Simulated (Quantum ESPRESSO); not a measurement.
# AlP (F-43m): a volume series of phonon spectra

Wanted: mode Grüneisen parameters of AlP and a free-energy fit over volumes.

Experimental results on record:
- heat capacity C_P per formula unit 42 J/mol/K and bulk modulus 86 GPa near room temperature (given in “High-Throughput Prediction of Finite-Temperature Properties using the Quasi-Harmonic Approximation”, 2016, arXiv:1603.06924)

Main program and level: Quantum ESPRESSO 7.5; DFT PBE+D3(BJ), scalar-relativistic, plane waves, GBRV ultrasoft pseudopotentials.

The database entry behind the starting cell differs from later determinations by our own check (0.1 to 0.3 % short, probably kX units), so it need not match the best structure at ambient conditions.

## Step 1: The starting structure

Symmetry: F-43m, No. 216, cubic system. Conventional cell: a = 5.451 Å, b = 5.451 Å, c = 5.451 Å, α = 90.00°, β = 90.00°, γ = 90.00°. Nearest to Al lie 4 P at 2.36 Å. P has 4 Al at 2.36 Å nearest. Farther neighbours are not listed.

## Step 2: A first coarse run

A cheap single point shows whether the cell is a metal or an insulator and how far it is from rest; that sets the k-mesh and the occupations of what follows.

File probe.in:

```
 &control
    calculation='scf',
    prefix='x',
    outdir='./tmp',
    pseudo_dir='./pseudo',
    tprnfor=.true.,
    tstress=.true.,
    verbosity='high',
 /
 &system
    ibrav=0,
    nat=2,
    ntyp=2,
    ecutwfc=40.0,
    ecutrho=240.0,
    occupations='smearing',
    smearing='gaussian',
    degauss=0.01,
    vdw_corr='grimme-d3',
    dftd3_version=4,
    dftd3_threebody=.false.,
 /
 &electrons
    conv_thr=1.0d-07,
    mixing_beta=0.7,
    electron_maxstep=100,
 /
ATOMIC_SPECIES
 Al     26.9815  Al.upf
 P      30.9738  P.upf
CELL_PARAMETERS angstrom
     0.000000000    2.725500000    2.725500000
     2.725500000    0.000000000    2.725500000
     2.725500000    2.725500000    0.000000000
ATOMIC_POSITIONS crystal
 Al     0.000000000   0.000000000   0.000000000
 P      0.250000000   0.250000000   0.250000000
K_POINTS automatic
 6 6 6 0 0 0
```

Run with:

```bash
OMP_NUM_THREADS=1 mpirun -n 4 pw.x -nk 4 -in probe.in > probe.out
```

Log:

```text
Program PWSCF v.7.5

     This program is part of the open-source Quantum ESPRESSO suite
     for quantum simulation of materials; please cite
         "P. Giannozzi et al., J. Phys.:Condens. Matter 21 395502 (2009);
         "P. Giannozzi et al., J. Phys.:Condens. Matter 29 465901 (2017);
         "P. Giannozzi et al., J. Chem. Phys. 152 154105 (2020);
     in publications or presentations arising from this work. More details at

     Message from routine setup:
     using ibrav=0 with symmetry is DISCOURAGED, use correct ibrav instead

     G-vector sticks info
     --------------------
     sticks:   dense  smooth     PW     G-vecs:    dense   smooth      PW
     Sum         871     583    187                17153     9377    1639

     Using Slab Decomposition

     bravais-lattice index     =            0
     lattice parameter (alat)  =       7.2838  a.u.
     unit-cell volume          =     273.2531 (a.u.)^3
     number of atoms/cell      =            2
     number of atomic types    =            2
     number of electrons       =         8.00
     number of Kohn-Sham states=            8
     kinetic-energy cutoff     =      40.0000  Ry
     charge density cutoff     =     240.0000  Ry
     scf convergence threshold =      1.0E-07
     mixing beta               =       0.7000
     number of iterations used =            8  plain     mixing
     Exchange-correlation=  SLA  PW   PBX  PBC
                           (   1   4   3   4   0   0   0)

     celldm(1)=   7.283834  celldm(2)=   0.000000  celldm(3)=   0.000000
     celldm(4)=   0.000000  celldm(5)=   0.000000  celldm(6)=   0.000000

     crystal axes: (cart. coord. in units of alat)
               a(1) = (   0.000000   0.707107   0.707107 )
               a(2) = (   0.707107   0.000000   0.707107 )
               a(3) = (   0.707107   0.707107   0.000000 )

     reciprocal axes: (cart. coord. in units 2 pi/alat)
               b(1) = ( -0.707107  0.707107  0.707107 )
               b(2) = (  0.707107 -0.707107  0.707107 )
               b(3) = (  0.707107  0.707107 -0.707107 )

     PseudoPot. # 1 for Al read from file:
     ./pseudo/Al.upf
     Pseudo is Ultrasoft + core correction, Zval =  3.0
     Using radial grid of  893 points,  3 beta functions with:
                l(1) =   0
                l(2) =   1
                l(3) =   2
     Q(r) pseudized with  8 coefficients,  rinner =    0.900   0.900   0.900
                                                       0.900   0.900

     PseudoPot. # 2 for P  read from file:
     ./pseudo/P.upf
     Pseudo is Ultrasoft + core correction, Zval =  5.0
     Using radial grid of  903 points,  6 beta functions with:
                l(1) =   0
                l(2) =   0
                l(3) =   1
                l(4) =   1
                l(5) =   2
                l(6) =   2
     Q(r) pseudized with  8 coefficients,  rinner =    1.300   1.300   1.300
                                                       1.300   1.300

     atomic species   valence    mass     pseudopotential
     Al                3.00    26.98150     Al( 1.00)
     P                 5.00    30.97380     P ( 1.00)

     24 Sym. Ops. (no inversion) found

                                    s                        frac. trans.

      isym =  1     identity

 cryst.   s( 1) = (     1          0          0      )
                  (     0          1          0      )
                  (     0          0          1      )

 cart.    s( 1) = (  1.0000000 -0.0000000  0.0000000 )
                  ( -0.0000000  1.0000000  0.0000000 )
                  ( -0.0000000  0.0000000  1.0000000 )

      isym =  2     180 deg rotation - cart. axis [0,0,1]

 cryst.   s( 2) = (     0          1         -1      )
                  (     1          0         -1      )
                  (     0          0         -1      )

 cart.    s( 2) = ( -1.0000000  0.0000000  0.0000000 )
                  (  0.0000000 -1.0000000  0.0000000 )
                  (  0.0000000 -0.0000000  1.0000000 )

      isym =  3     180 deg rotation - cart. axis [0,1,0]

 cryst.   s( 3) = (     0         -1          1      )
                  (     0         -1          0      )
                  (     1         -1          0      )

 cart.    s( 3) = ( -1.0000000 -0.0000000 -0.0000000 )
                  (  0.0000000  1.0000000 -0.0000000 )
                  (  0.0000000  0.0000000 -1.0000000 )

      isym =  4     180 deg rotation - cart. axis [1,0,0]

 cryst.   s( 4) = (    -1          0          0      )
                  (    -1          0          1      )
                  (    -1          1          0      )

 cart.    s( 4) = (  1.0000000  0.0000000 -0.0000000 )
                  ( -0.0000000 -1.0000000 -0.0000000 )
                  ( -0.0000000 -0.0000000 -1.0000000 )

      isym =  5     120 deg rotation - cart. axis [-1,-1,-1]

 cryst.   s( 5) = (     0          0          1      )
[...]
cart.    s( 5) = (  0.0000000  1.0000000 -0.0000000 )
[...]
isym =  6     120 deg rotation - cart. axis [-1,1,1]

 cryst.   s( 6) = (     1         -1          0      )
[...]
cart.    s( 6) = ( -0.0000000 -1.0000000 -0.0000000 )
[...]
isym =  7     120 deg rotation - cart. axis [1,1,-1]

 cryst.   s( 7) = (    -1          1          0      )
[...]
cart.    s( 7) = ( -0.0000000  1.0000000  0.0000000 )
[...]
isym =  8     120 deg rotation - cart. axis [1,-1,1]

 cryst.   s( 8) = (     0          0         -1      )
[...]
cart.    s( 8) = (  0.0000000 -1.0000000  0.0000000 )
[...]
isym =  9     120 deg rotation - cart. axis [1,1,1]

 cryst.   s( 9) = (     0          1          0      )
[...]
cart.    s( 9) = ( -0.0000000  0.0000000  1.0000000 )
[...]
isym = 10     120 deg rotation - cart. axis [-1,1,-1]

 cryst.   s(10) = (    -1          0          1      )
[...]
cart.    s(10) = (  0.0000000 -0.0000000  1.0000000 )
[...]
isym = 11     120 deg rotation - cart. axis [1,-1,-1]

 cryst.   s(11) = (     1          0         -1      )
[...]
cart.    s(11) = (  0.0000000  0.0000000 -1.0000000 )
[...]
isym = 12     120 deg rotation - cart. axis [-1,-1,1]

 cryst.   s(12) = (     0         -1          0      )
[...]
cart.    s(12) = ( -0.0000000 -0.0000000 -1.0000000 )
[...]
1.0000   1.0000   1.0000   1.0000   0.0000   0.0000   0.0000   0.0000

          k = 0.2357 0.2357-0.2357 (  1167 PWs)   bands (ev):

    -5.3902   0.6971   4.4415   4.4415   8.1135  10.1032  10.1032  13.0088

     occupation numbers
     1.0000   1.0000   1.0000   1.0000   0.0000   0.0000   0.0000   0.0000

          k =-0.3536-0.3536 0.3536 (  1170 PWs)   bands (ev):

    -4.7948  -0.5084   4.2893   4.2893   7.8761   9.8759   9.8760  13.3478

     occupation numbers
     1.0000   1.0000   1.0000   1.0000   0.0000   0.0000   0.0000   0.0000

          k = 0.2357 0.0000-0.0000 (  1171 PWs)   bands (ev):

    -6.0844   3.3652   4.3091   4.3091   8.6395   9.7584  10.9178  10.9178

     occupation numbers
     1.0000   1.0000   1.0000   1.0000   0.0000   0.0000   0.0000   0.0000

          k = 0.3536 0.1179-0.1179 (  1164 PWs)   bands (ev):

    -5.4382   1.4398   3.7154   3.8751   8.4569  10.0214  10.8444  11.4764

     occupation numbers
     1.0000   1.0000   1.0000   1.0000   0.0000   0.0000   0.0000   0.0000

          k =-0.2357-0.4714 0.4714 (  1165 PWs)   bands (ev):

    -4.6742  -0.1499   3.0451   3.8486   8.3794  10.1478  10.9954  12.4698

     occupation numbers
     1.0000   1.0000   1.0000   1.0000   0.0000   0.0000   0.0000   0.0000

          k =-0.1179-0.3536 0.3536 (  1166 PWs)   bands (ev):

    -4.8894   0.2514   2.8167   4.2293   8.8016  10.1868  10.7072  12.7944

     occupation numbers
     1.0000   1.0000   1.0000   1.0000   0.0000   0.0000   0.0000   0.0000

          k = 0.0000-0.2357 0.2357 (  1175 PWs)   bands (ev):

[...]
occupation numbers
[...]
k = 0.4714 0.0000-0.0000 (  1174 PWs)   bands (ev):

[...]
occupation numbers
[...]
k =-0.1179-0.5893 0.5893 (  1169 PWs)   bands (ev):

[...]
occupation numbers
[...]
k =-0.0000-0.4714 0.4714 (  1141 PWs)   bands (ev):

[...]
occupation numbers
[...]
k =-0.7071 0.0000 0.0000 (  1162 PWs)   bands (ev):

    -4.1241  -0.2805   2.9333   2.9333   6.6358   7.5228  16.1326  16.1329

     occupation numbers
     1.0000   1.0000   1.0000   1.0000   0.0000   0.0000   0.0000   0.0000

          k =-0.2357-0.4714 0.7071 (  1173 PWs)   bands (ev):

    -4.7579   0.6141   2.3621   3.4540   8.9204   9.8952  10.5644  13.2822

     occupation numbers
     1.0000   1.0000   1.0000   1.0000   0.0000   0.0000   0.0000   0.0000

          k =-0.1179-0.3536 0.5893 (  1164 PWs)   bands (ev):

    -4.2900   0.0367   1.9072   3.0579   9.1177  10.0325  11.9458  12.7177

     occupation numbers
     1.0000   1.0000   1.0000   1.0000   0.0000   0.0000   0.0000   0.0000

          k =-0.7071 0.2357 0.0000 (  1166 PWs)   bands (ev):

    -4.0857  -0.0132   2.1274   2.3644   8.3838   9.3688  12.7228  13.0543

     occupation numbers
     1.0000   1.0000   1.0000   1.0000   0.0000   0.0000   0.0000   0.0000

     the Fermi energy is     6.0080 ev

!    total energy              =     -22.36202384 Ry
     estimated scf accuracy    <       0.00000002 Ry
     smearing contrib. (-TS)   =      -0.00000000 Ry
     internal energy E=F+TS    =     -22.36202384 Ry

     The total energy is F=E-TS. E is the sum of the following terms:
     one-electron contribution =       3.55730715 Ry
     hartree contribution      =       1.85058715 Ry
     xc contribution           =     -10.25567815 Ry
     ewald contribution        =     -17.46871052 Ry
     DFT-D3 Dispersion         =      -0.04552947 Ry

     convergence has been achieved in   6 iterations

     Forces acting on atoms (cartesian axes, Ry/au):

     atom    1 type  1   force =     0.00000000   -0.00000000   -0.00000000
     atom    2 type  2   force =    -0.00000000    0.00000000    0.00000000
     The non-local contrib.  to forces
     atom    1 type  1   force =     0.00000000    0.00000000    0.00000000
     atom    2 type  2   force =    -0.00000000    0.00000000   -0.00000000
     The ionic contribution  to forces
     atom    1 type  1   force =     0.00000000    0.00000000    0.00000000
     atom    2 type  2   force =    -0.00000000    0.00000000   -0.00000000
     The local contribution  to forces
     atom    1 type  1   force =    -0.00000000    0.00000000    0.00000000
     atom    2 type  2   force =     0.00000000    0.00000000    0.00000000
     The core correction contribution to forces
     atom    1 type  1   force =    -0.00000000   -0.00000000    0.00000000
     atom    2 type  2   force =     0.00000000   -0.00000000    0.00000000
     The Hubbard contrib.    to forces
     atom    1 type  1   force =     0.00000000    0.00000000    0.00000000
     atom    2 type  2   force =     0.00000000    0.00000000    0.00000000
     The SCF correction term to forces
     atom    1 type  1   force =    -0.00000000    0.00000000    0.00000000
     atom    2 type  2   force =    -0.00000000   -0.00000000   -0.00000000

     DFT-D3 dispersion contribution to forces:
     atom    1 type  1   force =    -0.00000000    0.00000000    0.00000000
     atom    2 type  2   force =     0.00000000   -0.00000000   -0.00000000

     Total force =     0.000000     Total SCF correction =     0.000000

     DFT-D3 dispersion Force =     0.000000

     Computing stress (Cartesian axis) and pressure

          total   stress  (Ry/bohr**3)                   (kbar)     P=       -0.26
  -0.00000176   0.00000000   0.00000000           -0.26        0.00        0.00
   0.00000000  -0.00000176  -0.00000000            0.00       -0.26       -0.00
  -0.00000000  -0.00000000  -0.00000176           -0.00       -0.00       -0.26

     kinetic stress (kbar)   2417.48     -0.00      0.00
                               -0.00   2417.48      0.00
                                0.00      0.00   2417.48

     local   stress (kbar)   -767.57      0.00      0.00
                                0.00   -767.57      0.00
                                0.00      0.00   -767.57

     nonloc. stress (kbar)   2190.16      0.00      0.00
                                0.00   2190.16     -0.00
                                0.00     -0.00   2190.16

     hartree stress (kbar)    332.09      0.00      0.00
                                0.00    332.09     -0.00
                                0.00     -0.00    332.09

     exc-cor stress (kbar)   1725.08      0.00     -0.00
                                0.00   1725.08     -0.00
                               -0.00     -0.00   1725.08

     corecor stress (kbar)  -2735.98      0.00      0.00
                                0.00  -2735.98      0.00
                                0.00      0.00  -2735.98

     ewald   stress (kbar)  -3134.74      0.00      0.00
                                0.00  -3134.74      0.00
                                0.00      0.00  -3134.74

     hubbard stress (kbar)      0.00      0.00      0.00
                                0.00      0.00      0.00
                                0.00      0.00      0.00

     DFT-D   stress (kbar)    -26.77      0.00     -0.00
[...]
XDM     stress (kbar)      0.00      0.00      0.00
[...]
dft-nl  stress (kbar)      0.00      0.00      0.00
                                0.00      0.00      0.00
                                0.00      0.00      0.00

     TS-vdW  stress (kbar)      0.00      0.00      0.00
                                0.00      0.00      0.00
                                0.00      0.00      0.00

     MDB     stress (kbar)      0.00      0.00      0.00
                                0.00      0.00      0.00
                                0.00      0.00      0.00

     3D-RISM stress (kbar)      0.00      0.00      0.00
                                0.00      0.00      0.00
                                0.00      0.00      0.00

     Writing all to output data dir ./tmp/x.save/ :
     XML data file, charge density, pseudopotentials, collected wavefunctions

   JOB DONE.
```

Elapsed: 1.6 s, on 4 MPI ranks of Arm Neoverse V2, shared host; 6.2 s of CPU time.

Numbers from this step:

```yaml
volume_per_atom: 20.25 Å³
pressure: -0.02600 GPa
gap_on_the_k_mesh: 1.569 eV
```

The start is under -0.026 GPa at this level and looks like an insulator or semiconductor on this mesh.

(Continued in part 2 of 9.)

[Logs are printed without paths, hosts, clocks, repeated set-up lines and the standing remarks that a program may print on its own settings, such as how far it seeks lower states.]

[Hosts, paths, dates, database ids (printed as entryN), source tags and the programs' standing remarks are cut or masked in the printed files.]

[A step with changed settings may run another functional than the one named; its input shows which.]

[Of the runs on displaced cells, only some may be shown.]
